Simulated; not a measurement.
## Band extrema and thermoelectric coefficients of WS2

Wanted: the gap, valleys, effective masses and constant-relaxation-time transport of WS2.

Program: an electronic-structure code. Level of theory: DFT PBEsol, scalar-relativistic, plane waves, PAW; PAW set soft_1. Results are calculated unless marked as measured.

### Step 1. The structure

The structure is hexagonal, space group P-6m2 (No. 187). Conventional cell: a = 3.184 Å, b = 3.184 Å, c = 16.951 Å, α = 90.00°, β = 90.00°, γ = 120.00°. Nearest to W lie 6 S at 2.41 Å. Nearest to S lie 3 W at 2.41 Å. Farther neighbours and most contacts between anions are not listed.

Structure file:

```cif
data_structure
_symmetry_space_group_name_H-M 'P 1'
_symmetry_Int_Tables_number 1
_cell_length_a 3.1835
_cell_length_b 3.1835
_cell_length_c 16.9506
_cell_angle_alpha 90.000
_cell_angle_beta 90.000
_cell_angle_gamma 120.000
_cell_volume 148.77
loop_
_atom_site_label
_atom_site_type_symbol
_atom_site_fract_x
_atom_site_fract_y
_atom_site_fract_z
_atom_site_occupancy
W1 W 0.00000 0.00000 0.00000 1
S2 S 0.33333 0.66667 0.90800 1
S3 S 0.33333 0.66667 0.09200 1
```

### Step 2. A first look on a coarse mesh

A coarse mesh with broad smearing shows cheaply whether there is a gap and how far the cell is from rest. The later settings follow from it.

The input, input.yaml:

```yaml
crystal:
  lattice:
    - [3.183516, 0.0, 0.0]
    - [-1.591758, 2.757006, 0.0]
    - [0.0, 0.0, 16.950578]
  atoms:
    - { symbol: W, position: [0.0, 0.0, 0.0] }
    - { symbol: S, position: [0.333333, 0.666667, 0.907999] }
    - { symbol: S, position: [0.333333, 0.666667, 0.092001] }
kpoints:
  mp_grid: { grid: [6, 6, 1] }
hamiltonian:
  xc: pbesol
  pseudopotentials: { kind: paw, paw: { folder: soft_1 }, xc_functional: pbe }
scf:
  occupations: { method: gaussian, width: 0.1 }
output:
  forces: true
  stress: true
  eigenvalues: true
```

On the command line:

```console
> dft run input.yaml --threads 4 --pin off --max-ram 10240MiB --backend cpu --events-out ev --progress --plain --runs-dir out
```

Numbers of over 12 decimals in the logs are rounded to 6 here.

Output:

```text
Warning: the atoms were moved onto the symmetric positions of the space group found under crystal.symmetry.tolerance 1.0e-5 (fractional; no operation is sought that the atoms, as they stand in a round, miss by more than twice it, and no atom is moved by as much as it), and the run uses the moved positions. Before a round's move an operation carried an atom to 2.12e-6 Å from where it should land, the largest such dist [...]
Engine: dft, aarch64-unknown-linux-gnu
Pseudopotentials: kind: paw
Pseudopotential: W, paw, valence charge 14, recommended cutoff 420 eV (normal), soft_1/W.paw
Pseudopotential: S, paw, valence charge 6, recommended cutoff 420 eV (normal), soft_1/S.paw
Functional definition: PBEsol
  exchange = pbesol_x
  correlation = pbesol_c
Crystal: 3 atoms, lattice volume = 148.775 Å³
Basis set: ecut = 420 eV, 2937 PW (Γ), exchange–correlation on 48×48×240 points (8 copies of the dense FFT grid, shifted against one another)
Bands: 17, of which v1, the nominal top of the filled ones, is band 13 counted from 1 (12 counted from 0)
Symmetry: 12 space group operations
Space group: P-6m2 (ITA 187), of the structure as read, at distance tolerance 5.3e-5 Å
k-points: 7 of 36 (time reversal used)
Non-local potential: W, projectors of the file, l = 0: 3, l = 1: 2, l = 2: 2, l = 3: 1
Non-local potential: S, projectors of the file, l = 0: 2, l = 1: 2, l = 2: 1
PAW form: soft (Blöchl's): semilocal exchange-correlation on the pseudo side does not see the compensation charge
PAW frozen core: W, regenerated for the run's functional, and the local potential with it (the file was generated under x = pbe(κ = 0.804, μ = 0.219515), c = pbe(β = 0.066725))
PAW frozen core: S, regenerated for the run's functional, and the local potential with it (the file was generated under x = pbe(κ = 0.804, μ = 0.219515), c = pbe(β = 0.066725))
PAW one-centre angular grid: W, 590 points (default); XC on 64 Gauss nodes
PAW one-centre angular grid: S, 110 points (default); XC on 64 Gauss nodes
Initial density: superposition of atomic densities (neutral atoms: chi_scale 0, normalization atom)
Initial wavefunctions: pseudopotential atomic-orbital guess
Functional: x = pbesol(κ = 0.804, μ = 0.123457), c = pbesol(β = 0.046)
SCF iter   1: F=—  HF=-12030.479812 eV  |F-HF|=—  |Δ(HF+E_count)|=         —  Δρ=2.74e-2  dr2=1.27e0  ethr=3.10e-3  ⟨swp⟩=10.4  Hψ=933  notcnv=0
preconditioner: auto → none  [insulator: Δε(μ)=1.623 eV  Ē_g=9.023 eV  σ=0.100 eV  W_gap=1.00  n_scr=10 (ndim 8)  ℏωp=12.9 eV  f_vac=0.600  D(μ)=0.00/eV (n_scr^D=0)  ε∞_Penn≈3.0]
SCF iter   2: F=—  HF=-12030.084511 eV  |F-HF|=—  |Δ(HF+E_count)|=   3.95e-1  Δρ=1.12e-2  dr2=1.31e-1  ethr=3.10e-3  ⟨swp⟩=3.9  Hψ=327  notcnv=0
SCF iter   3: F=—  HF=-12030.078089 eV  |F-HF|=—  |Δ(HF+E_count)|=   6.42e-3  Δρ=7.07e-3  dr2=1.54e-1  ethr=5.04e-4  ⟨swp⟩=3.0  Hψ=222  notcnv=0
SCF iter   4: F=—  HF=-12030.062685 eV  |F-HF|=—  |Δ(HF+E_count)|=   1.54e-2  Δρ=4.27e-3  dr2=6.02e-2  ethr=5.04e-4  ⟨swp⟩=3.0  Hψ=242  notcnv=0
SCF iter   5: F=—  HF=-12030.054065 eV  |F-HF|=—  |Δ(HF+E_count)|=   8.62e-3  Δρ=1.75e-3  dr2=9.78e-3  ethr=2.31e-4  ⟨swp⟩=1.1  Hψ=128  notcnv=0
SCF iter   6: F=—  HF=-12030.052474 eV  |F-HF|=—  |Δ(HF+E_count)|=   1.59e-3  Δρ=3.33e-4  dr2=2.05e-4  ethr=3.76e-5  ⟨swp⟩=2.0  Hψ=164  notcnv=0
SCF iter   7: F=—  HF=-12030.052433 eV  |F-HF|=—  |Δ(HF+E_count)|=   4.03e-5  Δρ=6.18e-5  dr2=4.73e-6  ethr=7.89e-7  ⟨swp⟩=2.6  Hψ=223  notcnv=0
SCF iter   8: F=—  HF=-12030.052389 eV  |F-HF|=—  |Δ(HF+E_count)|=   4.42e-5  Δρ=1.62e-5  dr2=1.50e-7  ethr=1.82e-8  ⟨swp⟩=2.4  Hψ=211  notcnv=0
SCF iter   9: F=-12030.052389 eV  HF=-12030.052389 eV  |F-HF|=8.15e-9  |Δ(HF+E_count)|=   3.12e-8  Δρ=2.71e-6  dr2=1.15e-8  ethr=3.85e-10  ⟨swp⟩=9.1  Hψ=660  notcnv=0
SCF 1 converged in 9 iterations: F = -12030.052389 eV  dr2 = 1.15e-8
  greatest PAW one-centre occupation: 0.999 electrons in one spin orbital (limit 2), on the W atom at site 0 (counted from 0), in its partial waves of l = 0
SCF converged after 9 iterations
Free energy (F): -12030.052389 eV
Harris-Foulkes:  -12030.052389 eV  (|F-HF|=8.15e-9)
Internal energy: -12030.052389 eV  (E = F + TS)
E sigma→0 (E₀):  -12030.052389 eV
Fermi energy:    1.093573 eV
--- Per-component energies (eV) ---
  E_band       = -468.083736
  E_kinetic    = 633.217785
  E_local      = -12363.003643  (includes V_loc(G=0)·N_el)
  E_nonlocal   = 46.749139
  E_hartree    = 5897.399287
  E_xc         = -442.049641
  E_vxc        = -396.450623  (∫ρ·V_xc dr)
  E_paw        = -9635.586261  (= ΣΔE_a)
  E_vpaw       = -183.396424  (= ΣTr[D̂ρ^β])
  E_aug_tail   = 0.000155  (compensation charges beyond the density's cutoff)
  E_ewald      = 3832.875033
  E_core_change = 0.345757  (= ΣΔE_core)
  E_smearing   = -0.000000  (= −TS)
  E_closure    = 0.000000  (closes the sum)
  Σ components = -12030.052389   (vs F -12030.052389, Δ=0.00e0)
--- Forces (eV/Å), atoms counted from 1 ---
  atom   1  W      0.00000000     0.00000000     0.00000000
  atom   2  S     -0.00000000    -0.00000000     0.11945671
  atom   3  S      0.00000000    -0.00000000    -0.11945671
  max |Σ_I F_I| component: 0.00e0 eV/Å
--- Stress (GPa, compression-positive) ---
       -1.399553       0.000000      -0.000000
        0.000000      -1.399553       0.000000
       -0.000000       0.000000      -0.401507
  P = ⅓ Tr σ = -1.0669 GPa (-10.669 kbar)
--- Band table (eV; the first three rows and the last of 7) ---
  k-point 0: bands = [... 9 lower, -1.8488, -1.4387, -1.4387, 0.2067, 3.1000, 3.1000, 3.3023, 3.3023]
  k-point 1: bands = [... 9 lower, -2.2657, -2.0392, -1.1525, -0.1325, 2.6182, 2.9649, 3.0033, 3.8187]
  k-point 2: bands = [... 9 lower, -2.8944, -1.6527, -1.4222, -0.9951, 2.7794, 2.8285, 3.8445, 4.7202]
  k-point 6: bands = [... 9 lower, -3.6710, -3.0237, -2.1069, 0.1994, 1.9819, 3.5742, 4.2885, 5.7652]
```

Run time: 0.77 s. Hardware: 4 threads of Arm Neoverse V1, shared host; peak memory 0.36 GiB.

In the SCF lines HF is the Harris–Foulkes energy and dr2 the Hartree energy of the density residual, in eV; the loop may stop once dr2 is under the threshold and the program's other checks hold. Hψ counts applications of the Hamiltonian.

A gap read on the k-mesh alone can miss the band edges.

This step gave:

| Property | Result |
| --- | --- |
| free energy | -12030.0524 eV |
| pressure | -1.067 GPa |
| energy per atom | -4010.0175 eV |
| volume per atom | 49.59 Å³/atom |
| VBM k | 0, 0, 0 |
| CBM k | 0.3333, 0.3333, 0 |
| gap on the ground-state mesh | 1.775 eV |
| direct gap on the ground-state mesh | 1.783 eV |

Force by atom:

```
atom  x (eV/Å)  y (eV/Å)  z (eV/Å)   size
  W1     0.000     0.000     0.000  0.000
  S2     0.000     0.000     0.119  0.119
  S3     0.000     0.000    -0.119  0.119
```

The cell starts stretched (-1.1 GPa), and the mesh shows a gap of 1.78 eV.

### Step 3. Relaxation

Band edges move by tens of meV for each per cent of volume, so cell and ions are relaxed before anything is read from the bands.

input.yaml, the sections that differ from step 2:

```yaml
kpoints:
  mp_grid: { grid: [12, 12, 2] }
scf:
  occupations: { method: gaussian, width: 0.02 }
output:
  forces: true
  stress: true
  eigenvalues: true
  write_density: true
  write_potential: true
  elf: true
  volumetric_format: npy
relax:
  adjacent_minimum: "off"
  f_tol: 0.005
  max_steps: 80
  cell: { stress_tol: 0.05 }
# crystal, hamiltonian: as in step 2
```

Output:

```text
[...]
Crystal: 3 atoms, lattice volume = 148.775 Å³
Basis set: ecut = 420 eV, 2937 PW (Γ), exchange–correlation on 48×48×240 points (8 copies of the dense FFT grid, shifted against one another)
Bands: 17, of which v1, the nominal top of the filled ones, is band 13 counted from 1 (12 counted from 0)
Symmetry: 12 space group operations
[...]
k-points: 38 of 288 (time reversal used)
[...]
SCF iter   1: F=—  HF=-12030.484651 eV  |F-HF|=—  |Δ(HF+E_count)|=         —  Δρ=2.75e-2  dr2=1.28e0  ethr=3.10e-3  ⟨swp⟩=11.2  Hψ=5264  notcnv=0
[...]
SCF iter   8: F=-12030.055285 eV  HF=-12030.055285 eV  |F-HF|=3.37e-8  |Δ(HF+E_count)|=   1.95e-9  Δρ=7.04e-6  dr2=6.73e-8  ethr=3.85e-10  ⟨swp⟩=12.3  Hψ=6447  notcnv=0
SCF 1 converged in 8 iterations: F = -12030.055285 eV  dr2 = 6.73e-8
[...]
relax step   1: F+E_penalty+E_count = -12030.05528484 eV  Δ(F+E_penalty+E_count) = +0.000e0 eV  max|allowed force component| = 1.242e-1 eV/Å  Δτ_max = 0.0000 Å  P = -1.075 GPa  Ω = 148.775 Å³  (8 SCF iters, dr2 threshold 1.00e-7 eV, accepted)
Crystal: 3 atoms, lattice volume = 142.609 Å³
Basis set: ecut = 420 eV, 2793 PW (Γ), exchange–correlation on 48×48×240 points (8 copies of the dense FFT grid, shifted against one another)
[...]
iter 1 solved again at ethr=6.39e-5 eV; its pass at ethr=3.10e-3 eV (dr2=1.66e-2 eV) is discarded
[...]
SCF iter   6: F=-12030.060671 eV  HF=-12030.060671 eV  |F-HF|=8.89e-8  |Δ(HF+E_count)|=   2.85e-7  Δρ=1.29e-5  dr2=1.78e-7  ethr=1.15e-9  ⟨swp⟩=12.9  Hψ=6611  notcnv=0
SCF 2 converged in 6 iterations: F = -12030.060671 eV  dr2 = 1.78e-7
relax step   2: F+E_penalty+E_count = -12030.06067085 eV  Δ(F+E_penalty+E_count) = -5.386e-3 eV  max|allowed force component| = 1.480e-1 eV/Å  Δτ_max = 0.0251 Å  P = +0.409 GPa  Ω = 142.609 Å³  energy of the carried Pulay correction = +7.128e-4 eV  (6 SCF iters, dr2 threshold 3.00e-7 eV, accepted)
Crystal: 3 atoms, lattice volume = 145.406 Å³
Basis set: ecut = 420 eV, 2841 PW (Γ), exchange–correlation on 48×48×240 points (8 copies of the dense FFT grid, shifted against one another)
[...]
SCF iter   6: F=-12030.070335 eV  HF=-12030.070335 eV  |F-HF|=4.21e-8  |Δ(HF+E_count)|=   5.07e-8  Δρ=5.34e-6  dr2=6.01e-8  ethr=1.15e-9  ⟨swp⟩=14.1  Hψ=6176  notcnv=0
SCF 3 converged in 6 iterations: F = -12030.070335 eV  dr2 = 6.01e-8
relax step   3: F+E_penalty+E_count = -12030.07033500 eV  Δ(F+E_penalty+E_count) = -9.664e-3 eV  max|allowed force component| = 1.503e-2 eV/Å  Δτ_max = 0.0177 Å  P = -0.054 GPa  Ω = 145.406 Å³  energy of the carried Pulay correction = +3.857e-4 eV  (6 SCF iters, dr2 threshold 3.00e-7 eV, accepted)
[...]
relax step   4: F+E_penalty+E_count = -12030.07036712 eV  Δ(F+E_penalty+E_count) = -3.212e-5 eV  max|allowed force component| = 2.119e-3 eV/Å  Δτ_max = 0.0003 Å  P = -0.006 GPa  Ω = 145.319 Å³  energy of the carried Pulay correction = +3.958e-4 eV  (4 SCF iters, dr2 threshold 1.41e-8 eV, accepted)
[...]
SCF iter   1: F=—  HF=-12030.070026 eV  |F-HF|=—  |Δ(HF+E_count)|=         —  Δρ=2.43e-5  dr2=1.12e-7  ethr=2.18e-6  ⟨swp⟩=4.1  Hψ=7398  notcnv=0
eigensolver tolerance schedule: the retry pair's looser diagonalisation over-reported the residual by 5050.54 of it (diagonalisation noise at an unbounded share of the residual, at the tolerance the schedule requests for it); recorded, not acted on — ethr = c·dr2/N_el stays at c = 1.0e-1
[...]
SCF iter   2: F=—  HF=-12030.069983 eV  |F-HF|=—  |Δ(HF+E_count)|=   4.31e-5  Δρ=1.19e-5  dr2=2.86e-8  ethr=4.31e-10  ⟨swp⟩=3.7  Hψ=1660  notcnv=0
[...]
SCF iter   6: F=-12030.069983 eV  HF=-12030.069983 eV  |F-HF|=1.09e-11  |Δ(HF+E_count)|=  3.09e-11  Δρ=1.26e-7  dr2=6.00e-12  ethr=1.00e-12  ⟨swp⟩=8.8  Hψ=3997  notcnv=0
SCF 5 converged in 6 iterations: F = -12030.069983 eV  dr2 = 6.00e-12
relax step   5: F+E_penalty+E_count = -12030.06998258 eV  Δ(F+E_penalty+E_count) = +3.845e-4 eV  max|allowed force component| = 1.949e-3 eV/Å  Δτ_max = 0.0000 Å  P = -0.007 GPa  Ω = 145.319 Å³  stress off target by 7.14e-3 GPa  SCF on the basis re-selected at this cell (its energy is not comparable with the rows above)  (6 SCF iters)
basis re-selected at this cell: Δ(F+E_penalty+E_count) = +3.845e-4 eV, ΔP = -0.001 GPa vs the last step (what re-selecting the basis moved, of the pressure what is left beyond the Pulay correction that the steps carried, after the strain that the cell walked since its last selection, with what the two solves' SCF thresholds leave and, on support functions, any second-order correction that the steps lacked; it is no m [...]
WARN: The input density's exchange-correlation potential varies sharply where the density is thin. Do not read a vacuum level from v_tot or v_xc, or from such a field of the output density. On a cell that repeats whose density bears no net charge and no dipole along the vacuum's axis use v_es (v_loc + v_h of the components); under efield.dipole_correction with no amplitude use v_es + v_field, which holds any external [...]
SCF converged after 6 iterations
Free energy (F): -12030.069983 eV
[...]
Internal energy: -12030.069983 eV  (E = F + TS)
E sigma→0 (E₀):  -12030.069983 eV
Fermi energy:    1.333664 eV
[...]
--- Forces (eV/Å), atoms counted from 1 ---
  atom   1  W      0.00000000     0.00000000    -0.00000000
  atom   2  S     -0.00000000    -0.00000000     0.00194942
  atom   3  S     -0.00000000    -0.00000000    -0.00194942
  max |Σ_I F_I| component: 1.99e-16 eV/Å
--- Stress (GPa, compression-positive) ---
       -0.007141       0.000000      -0.000000
       -0.000000      -0.007141      -0.000000
       -0.000000      -0.000000      -0.006758
  P = ⅓ Tr σ = -0.0070 GPa (-0.070 kbar)
--- Band table (eV; the first three rows and the last of 38) ---
  k-point 0: bands = [... 9 lower, -1.8166, -1.2047, -1.2047, 0.2401, 3.3553, 3.3553, 3.5325, 3.5325]
  k-point 1: bands = [... 9 lower, -1.8166, -1.2046, -1.2046, 0.2402, 3.3553, 3.3553, 3.5325, 3.5325]
  k-point 2: bands = [... 9 lower, -2.2102, -1.3940, -1.0201, 0.1911, 3.2196, 3.2444, 3.4218, 3.5792]
  k-point 37: bands = [... 9 lower, -3.5334, -2.9429, -2.0348, 0.3653, 2.3020, 3.6704, 4.5319, 6.1335]
--- Relaxed structure (4 steps of the walk, 4 accepted, 1 SCFs on fresh bases) ---
  F+E_penalty+E_count = -12030.06998258 eV   max|allowed force component| = 1.949e-3 eV/Å   (the final SCF, on the basis selected at the relaxed cell)
  cell:  # Å, volume = 145.3189 Å³
    - [3.145978, 0.0, 6.816248349888532e-19]
    - [-1.572989, 2.724497, -3.408124174944271e-19]
    - [3.629299920311585e-18, 0, 16.954308]
  atoms:
    - { symbol: W, position: [3.700745180069162e-17, 3.289547741868641e-17, 0] }
    - { symbol: S, position: [0.333333, 0.666667, 0.907580] }
    - { symbol: S, position: [0.333333, 0.666667, 0.092420] }
```

Elapsed: 13 s, on 4 threads; peak memory 0.46 GiB.

Relaxation path:

```
step  energy less that of the first step (eV)  largest force component (eV/Å)  pressure (GPa)  volume (Å³)
   1                                   0.0000                          0.1242           -1.07       148.77
   2                                  -0.0054                          0.1480            0.41       142.61
   3                                  -0.0150                          0.0150           -0.05       145.41
   4                                  -0.0151                          0.0021           -0.01       145.32
  5*                                  -0.0147                          0.0019           -0.01       145.32
```

Relaxation steps marked * repeat the geometry before them on a plane-wave basis chosen anew for their cell, so energy and pressure can jump there.

Forces are held to the 12 operations that the run works with; a distortion that breaks them can't arise in this run.

```
conventional cell, symmetrised  before  after  change
                         a (Å)   3.184  3.146  -1.2 %
                         b (Å)   3.184  3.146  -1.2 %
```

Final coordinates:

```cif
data_structure
_symmetry_space_group_name_H-M 'P 1'
_symmetry_Int_Tables_number 1
_cell_length_a 3.1460
_cell_length_b 3.1460
_cell_length_c 16.9543
_cell_angle_alpha 90.000
_cell_angle_beta 90.000
_cell_angle_gamma 120.000
_cell_volume 145.32
loop_
_atom_site_label
_atom_site_type_symbol
_atom_site_fract_x
_atom_site_fract_y
_atom_site_fract_z
_atom_site_occupancy
W1 W 0.00000 0.00000 0.00000 1
S2 S 0.33333 0.66667 0.90758 1
S3 S 0.33333 0.66667 0.09242 1
```

Numbers from this step:

| Property | Result |
| --- | --- |
| free energy | -12030.0700 eV |
| pressure | -0.007013 GPa |
| energy per atom | -4010.0233 eV |
| volume per atom | 48.44 Å³/atom |
| VBM k | 0.3333, 0.3333, -0.5 |
| gap on the ground-state mesh | 1.937 eV |
| direct gap on the ground-state mesh | 1.937 eV |

Electrostatic potential energy in the ca plane at fractional y = 0.667, with atoms of S within 0.2 Å of it. With pseudopotentials it is smooth inside the atoms' cores, unlike the true potential.

Ten even steps from '0' (-38 eV) to '9' (6 eV), each cell a mean:
```
46789999999999999999999999999999999999999874
45789999999999999999999999999999999999999874
67877899999999999999999999999999999999887876
88621489999999999999999999999999999999621478
87300059999999999999999999999999999998200068
87200059999999999999999999999999999998200068
88510379999999999999999999999999999998510378
67777899999999999999999999999999999999877776
```
Columns run along c (17.0 Å; values clipped at the 3rd and 97th percentile), rows up along a (3.1 Å). Atoms in or near the plane, at fractional coordinates: S at (0.91, 0.33), S at (0.09, 0.33).

ELF in the ca plane at fractional y = 0.667, with atoms of S within 0.2 Å of it. It is the smooth field of the valence electrons, not physical close to the nuclei.

Values, 5 rows by 16 columns, each cell a mean:
```
0.26 0.26 0.10 0.01 0.00 0.00 0.00 0.00 0.00 0.00 0.00 0.00 0.01 0.07 0.25 0.23
0.30 0.62 0.45 0.08 0.00 0.00 0.00 0.00 0.00 0.00 0.00 0.00 0.05 0.38 0.62 0.35
0.45 0.54 0.87 0.38 0.02 0.00 0.00 0.00 0.00 0.00 0.00 0.01 0.26 0.84 0.58 0.54
0.45 0.34 0.90 0.44 0.02 0.00 0.00 0.00 0.00 0.00 0.00 0.01 0.31 0.88 0.40 0.52
0.36 0.76 0.69 0.18 0.01 0.00 0.00 0.00 0.00 0.00 0.00 0.00 0.11 0.61 0.77 0.46
```
Columns run along c (17.0 Å), rows up along a (3.1 Å). Atoms in or near the plane, at fractional coordinates: S at (0.91, 0.33), S at (0.09, 0.33).

Valence density in the ca plane at fractional y = 0.667, with atoms of S within 0.2 Å of it. It is the smooth field of the valence electrons, not physical close to the nuclei.

Ten even steps from '0' (0.0 e/Å³) to '9' (1.1 e/Å³), each cell a mean:
```
84221100000000000000000000000000000000012236
84221100000000000000000000000000000000012236
44444310000000000000000000000000000000234444
24799731000000000000000000000000000002589853
24885962000000000000000000000000000013985963
24974972000000000000000000000000000014974963
24799841000000000000000000000000000002699953
44455310000000000000000000000000000001245544
```
Columns run along c (17.0 Å), rows up along a (3.1 Å). Atoms in or near the plane, at fractional coordinates: S at (0.91, 0.33), S at (0.09, 0.33).

[end of part 1 of 3]

[Launcher and loader lines and one remark on files are left out of these logs.]

[Logs are printed without paths, hosts, clocks, repeated set-up lines and the standing remarks that a program may print on its own settings, such as how far it seeks lower states.]

[Hosts, paths, dates, database ids (printed as entryN), source tags and the programs' standing remarks are cut or masked in the printed files.]
